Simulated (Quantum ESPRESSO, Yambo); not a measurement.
# Quasiparticle gap of GaP (P6_3mc) in Yambo, part 3 of 3

Aim: the G0W0 gap of GaP (P6_3mc) on LDA, step by step.

Quantum ESPRESSO 7.5 and Yambo 5.3.0; LDA and many-body steps on it, plane waves. Known limits of the many-body steps: not at the basis limit; no spin-orbit coupling.

So far. Step 3 (Bands along the symmetry lines): The gap is 1.194 eV, as in the run before at this level. Step 4 (Empty states on the mesh, 6×6×4 mesh, 81 bands): On this mesh the gap is 1.194 eV.

## (6) Screening and self-energy, 6×6×4 mesh, 81 bands, screening to 88.4 eV

G0W0 replaces the xc potential by the self-energy, built once from these orbitals. Only a window of levels is corrected, while the sums run over the empty bands that the input names.

This step: G0W0 on LDA, plane waves, norm-conserving pseudopotentials.

The input, gw1.in:

```
HF_and_locXC
gw0
dyson
ppa
em1d
rim_cut
RandQpts= 1000000
RandGvec= 1 RL
EXXRLvcs= 104 Ry
VXCRLvcs= 416 Ry
Chimod= "HARTREE"
% BndsRnXp
 1 | 81 |
%
NGsBlkXp= 6.5 Ry
% LongDrXp
 1 | 1 | 1 |
%
% GbndRnge
 1 | 81 |
%
DysSolver= "n"
ExtendOut
PPAPntXp= 27.21138 eV
% QPkrange
 1 | 1 | 25 | 28 |
%
```

Started as:

```sh
$ OMP_NUM_THREADS=1 mpirun -n 4 yambo -F gw1.in -J gw1 -C gw1 > gw1.log
```

The log of the run:

```text
 Yambo, version 5.3.0

 [02] CORE Variables Setup
 =========================

  [... cell, symmetries and grids as in the set-up ...]

  [02.05] Energies & Occupations
  ==============================

  [X] === General ===
  [X] Electronic Temperature                        :  0.000000  0.000000 [eV K]
  [X] Bosonic    Temperature                        :  0.000000  0.000000 [eV K]
  [X] Finite Temperature mode                       : no
  [X] El. density                                   :  0.64242E+24 [cm-3]
  [X] Fermi Level                                   :  8.059425 [eV]

  [X] === Gaps and Widths ===
  [X] Conduction Band Min                           :  1.193854 [eV]
  [X] Valence Band Max                              :  0.000000 [eV]
  [X] Filled Bands                                  :  26
  [X] Empty Bands                                   :   27   81
  [X] Direct Gap                                    :  1.193854 [eV]
  [X] Direct Gap localized at k                     :  1
  [X] Indirect Gap                                  :  1.193854 [eV]
  [X] Indirect Gap between kpts                     :  1  1
  [X] Last valence band width                       :  2.909658 [eV]
  [X] 1st conduction band width                     :  1.947008 [eV]

 [03] Transferred momenta grid and indexing
 ==========================================

 IBZ Q-points                                      :  24
 BZ  Q-points                                      :  144

 K/Q-points units:
 rlu = crystal or reduced units; cc = cartesian coordinates; iku = interal k-units

 Q [ 1]         [rlu]:  0.000000  0.000000  0.000000
 Q [ 2]         [rlu]:  0.000000  0.000000  0.250000
 Q [ 3]         [rlu]:  0.000000  0.000000 -0.500000
 Q [ 4]         [rlu]:  0.20469E-16  0.16667       0.0000
 Q [ 5]         [rlu]:  0.20469E-16  0.16667      0.25000
 Q [ 6]         [rlu]:  0.20469E-16  0.16667     -0.50000
 Q [ 7]         [rlu]:  0.40939E-16  0.33333       0.0000
 Q [ 8]         [rlu]:  0.40939E-16  0.33333      0.25000
 Q [ 9]         [rlu]:  0.40939E-16  0.33333     -0.50000
 Q [10]         [rlu]: -0.61408E-16 -0.50000       0.0000
     [... 12 further rows ...]
 Q [23]         [rlu]: -0.40939E-16 -0.33333      0.25000
 Q [24]         [rlu]: -0.166667 -0.333333  0.250000

 [04] Coloumb potential Random Integration (RIM)
 ===============================================

  [04.01] RIM initialization
  ==========================

  * Diagonal components only detected *

  8 x (sBL volume)        :  0.025228 [a.u.]
  sBZ random points       :  1000000
  Points outside the sBZ  :   7994252
  RL volume               :  0.454105 [a.u.]
  Integrated volume       :  0.454432 [a.u.]

  [04.02] RIM integrals
  =====================

  Gamma point sphere radius             :  0.053200 [a.u.]
  Points outside the sphere             :   799554
  [Int_sBZ(q=0) 1/q^2]*(Vol_sBZ)^(-1/3) =:  7.689225
                                 should be <:  7.795600

  Summary of Coulomb integrals for non-metallic bands |Q|[au] RIM/Bare

  Q [1] 0.100000E-4 0.986355 * Q [2] 0.131255 0.987371
  Q [4] 0.166561 1.086100 * Q [5] 0.212062 1.046242
  Q [22] 0.212062 1.046446 * Q [3] 0.262510 1.003238
  Q [13] 0.288492 1.030243 * Q [6] 0.310893 1.011373
  Q [14] 0.316947 1.022958 * Q [7] 0.333122 1.022475
  Q [23] 0.358048 1.018225 * Q [8] 0.358048 1.018186
  Q [15] 0.390050 1.011242 * Q [9] 0.424125 1.010168
  Q [16] 0.440679 1.013265 * Q [24] 0.459811 1.011584
  Q [17] 0.459811 1.011700 * Q [10] 0.499683 1.010353
  Q [18] 0.512942 1.008034 * Q [11] 0.516635 1.009430
  Q [12] 0.564442 1.006867 * Q [19] 0.576985 1.008087
  Q [20] 0.591725 1.007534 * Q [21] 0.633895 1.005931

 [05] Dipoles
 ============

  [05.01] Setup: observables and procedures
  =========================================

  [WARNING] [x,Vnl] slows the Dipoles computation. To neglect it rename the ns.kb_pp file

 [06] Dynamic Dielectric Matrix (PPA)
 ====================================

 [WR./gw1//ndb.pp]---------------------------------------------------------------
  Brillouin Zone Q/K grids (IBZ/BZ)                :   24  144   24  144
  RL vectors                                       :  11597 [WF]
  Coulomb cutoff potential                         : none
  Electronic Temperature                           :  0.000000 [K]
  Bosonic    Temperature                           :  0.000000 [K]
  PPA    diel. fun.  energies                      : Slater exchange(X)+Perdew & Wang(C)
  wavefunctions                                    : Slater exchange(X)+Perdew & Wang(C)
  Global Gauge                                     : length
  X matrix size                                    :  147
  X band range                                     :    1   81
  X e/h energy range                               : -1.000000 -1.000000 [eV]
  X Time ordering                                  : R
  X Hxc Kernel                                     : HARTREE
  X Drude frequency                                :  0.000000  0.000000
  X poles                                          :  100.0000 [o/o]
  RL vectors in the sum                            :  11597
  [r,Vnl] included                                 : yes
  Field direction                                  :  0.577350E-5  0.577350E-5  0.577350E-5
  BZ energy Double Grid                            : no
  BZ energy DbGd points                            : 0
  BZ Q point size factor                           : -1.000000
  X Optical Averaged directions                    : none

 [07] Local Exchange-Correlation + Non-Local Fock
 ================================================

 [VXC] Plane waves :   78359
 [EXS] Plane waves :   9849

 QP @ state[ 1 ] K range:  1  1
 QP @ state[ 1 ] b range:  25  28

 [xc] Functional : Slater exchange(X)+Perdew & Wang(C)
 [xc] LIBXC used to calculate xc functional
  PP Number of Atomic Species                      :  2
  NLCC RL compoments                               :   78359
  PP Number of Atomic Species                      :  2
  NLCC RL compoments                               :   78359

 [xc] E_xc :  -45.53481 [Ha]
      E_xc :  -91.06962 [Ry]

  Local XC kind (lXC) : Slater exchange(X)+Perdew & Wang(C)
  Non-Local XC kind (nlXC) : Hartree-Fock

  Corrections @ K [1] :  [eV]
 <25|nlXC|25> = -14.88406  0.13024E-17 <25|lXC|25> = -13.21695  0.18882E-15
 <26|nlXC|26> = -14.88399  0.24752E-18 <26|lXC|26> = -13.21690 -0.18882E-15
 <27|nlXC|27> = -8.084230  0.48186E-17 <27|lXC|27> = -12.27783  0.000000
 <28|nlXC|28> = -8.675928  0.31712E-17 <28|lXC|28> = -13.12085  0.000000

 [08] Dyson equation: Newton solver
 ==================================

  [08.01] G0W0 (W PPA)
  ====================

  [  GW  ] Bands range     :    1   81
  [GW/PPA] G damping       :  0.100000 [eV]

  QP @ state[ 1 ] K range:  1  1
  QP @ state[ 1 ] b range:  25  28

   Sc/G bands                                       :    1   81
   Sc/G damping                                     :  0.100000 ev
   Sc bands terminator                              : no
   Sx RL components                                 :   9849

   QP @ state[ 1 ] K range                          :  1  1
   QP @ state[ 1 ] b range                          :  25  28
   GF energies kind                                 : Slater exchange(X)+Perdew & Wang(C)
   GF WF`s kind                                     : Slater exchange(X)+Perdew & Wang(C)
   Xs energies kind                                 : Slater exchange(X)+Perdew & Wang(C)
   Xs WF`s kind                                     : Slater exchange(X)+Perdew & Wang(C)

 [11] Game Over & Game summary
```

This step gave:

| Property | Result |
| --- | --- |
| G0W0 gap on the points computed | 2.224 eV |
| starting gap on the mesh | 1.194 eV |
| k of the valence top | 0, 0, 0 |
| k of the conduction bottom | 0, 0, 0 |
| least direct G0W0 gap on the computed points | 2.224 eV |
| Z at the valence top | 0.7823 |
| Z at the conduction bottom | 0.7974 |

The gap on the mesh goes from 1.19 eV to 2.22 eV, a correction of +1.03 eV.

Limits: finite bands, cutoff and mesh; no spin-orbit coupling. v1 is the top filled band, c1 the lowest empty one. The levels before and after the correction (eV, zero at the valence-band top of each column):

|  | conduction bottom | valence top |
| --- | --- | --- |
| Kohn-Sham | 1.19 | 0.00 |
| G0W0 | 2.22 | 0.00 |

|  | level | energy (eV) |
| --- | --- | --- |
| Kohn-Sham | Γ v2-v1 | 0.000 |
| Kohn-Sham | Γ c1 | 1.194 |
| Kohn-Sham | Γ c2 | 1.613 |
| G0W0 | Γ v2-v1 | 0.000 |
| G0W0 | Γ c1 | 2.224 |
| G0W0 | Γ c2 | 2.769 |

## (7) Where the time went

Times are wall times on the hardware named with each run, good to a factor of about two.

| step | time | memory (GiB) |
| --- | --- | --- |
| ground state | 36 s | 0.54 |
| bands along the symmetry lines | 24 s | 0.39 |
| empty states on the mesh | 32 s | 0.54 |

## (8) Summary of results

| Property | Result |
| --- | --- |
| LDA gap | 1.19 eV, direct |
| G0W0 gap on the mesh | 2.22 eV |
| GW settings | 6×6×4 mesh, 81 bands, screening to 88.4 eV, Godby-Needs plasmon pole |
| known limits | not at the basis limit; no spin-orbit coupling |

In words: G0W0 moves the gap on the mesh from 1.19 eV to 2.22 eV (+1.03 eV), with Z of 0.78 and 0.80 at the edges. Only 1 of the mesh's irreducible points was corrected, so a valley elsewhere could overtake. The dearest step here is «screening and self-energy». Bands and cutoff are finite, so the gap is not at the basis limit. The miss can reach some tenths of an eV and take either sign; the mesh is an error of its own. In the G0W0 run levels were corrected at 1 k point alone, so a gap called «on the mesh» is the least over those, and an edge elsewhere would be missed. The many-body steps are scalar-relativistic: spin-orbit coupling is not in them.

[Paths, hosts, dates, memory and timing lines, banners, echoed tables and standing remarks are left out of the program output.]

[Logs are printed without paths, hosts, clocks, repeated set-up lines and the standing remarks that a program may print on its own settings, such as how far it seeks lower states.]

[Runs of the session that timed out or met a known fault of the program may be left out.]

[Hosts, paths, dates, database ids (printed as entryN), source tags and the programs' standing remarks are cut or masked in the printed files.]
